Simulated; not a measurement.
Entries from a set of simulations; values are calculated unless marked as measured.

### Collinear magnetic orders of FeB

Symmetry: I4_1/amd, No. 141, tetragonal system. The conventional cell has a = 2.918 Å, b = 2.918 Å, c = 15.334 Å, α = 90.00°, β = 90.00°, γ = 90.00°. Nearest to Fe lie 7 B at 2.16 to 2.21 Å. Nearest to B lie 2 B at 1.77 Å and 7 Fe at 2.16 to 2.21 Å. Farther neighbours are not listed.

```xyz
8
Lattice="-1.4588 1.4588 7.6668 1.4588 -1.4588 7.6668 1.4588 1.4588 -7.6668" Properties=species:S:1:pos:R:3 pbc="T T T"
Fe    0.0000    0.0000   12.2899
Fe    0.0000    1.4588    0.7898
Fe    0.0000    1.4588    6.8770
Fe    0.0000    0.0000    3.0436
B     0.0000    0.0000    5.2508
B     1.4588    0.0000    1.4174
B     1.4588    0.0000    6.2493
B     0.0000    0.0000   10.0827
```

```
method                            : PBEsol; plane-wave spin-polarised DFT, collinear, default PAW files, self-consistent single point (and 2 further levels or steps)
program                           : unnamed code
settings of one run               : cutoff 420 eV, 16×16×16 k-mesh, Fermi-Dirac occupations, smearing width 0.15 eV, start orbitals atoms, PAW set soft 2
cost                              : 7 runs, 39 min in all on 4 threads of Arm Neoverse V2, shared host (the runs of this entry)
notes                             : In doubt: couplings from runs with rigid moments are approximate, which bears on exchange couplings and what follows from them; warnings of the run leave room for a lower electronic state (in some of the runs), so energies may not be the lowest and differences between runs may mislead. The run is spin-polarised, with a total moment of 5.77 μB a cell. Functional: PBEsol. The cell is a computed entry of a database, at its computed volume; whether it is the phase that this substance takes at low temperature was not checked, so the results belong to this structure alone.
lowest state found                : ferromagnetic (initial ferro ++++)
largest site moment in that state : 1.45 μB
net moment a cell in that state   : 5.77 μB
next state                        : antiferromagnetic, 16.2 meV a magnetic atom higher
```

Of the runs that finished, the ferromagnetic state from the start «ferro ++++» lies lowest, with moments up to 1.45 μB, 16 meV a magnetic atom below the next, an antiferromagnetic state. The couplings rank the orders as the self-consistent runs do; the largest miss is 3.46 meV, on an order at 86.8 meV.

[Logs and program files are shortened in this print: banners, set-up blocks, solver, clock and traceback lines can be left out without a mark of their own.]

[Logs are printed without paths, hosts, clocks, repeated set-up lines and the standing remarks that a program may print on its own settings, such as how far it seeks lower states.]

[Hosts, paths, dates, database ids (printed as entryN), source tags and the programs' standing remarks are cut or masked in the printed files.]

[Where a cell is said to come from a database of computed structures, the database is the Materials Project.]
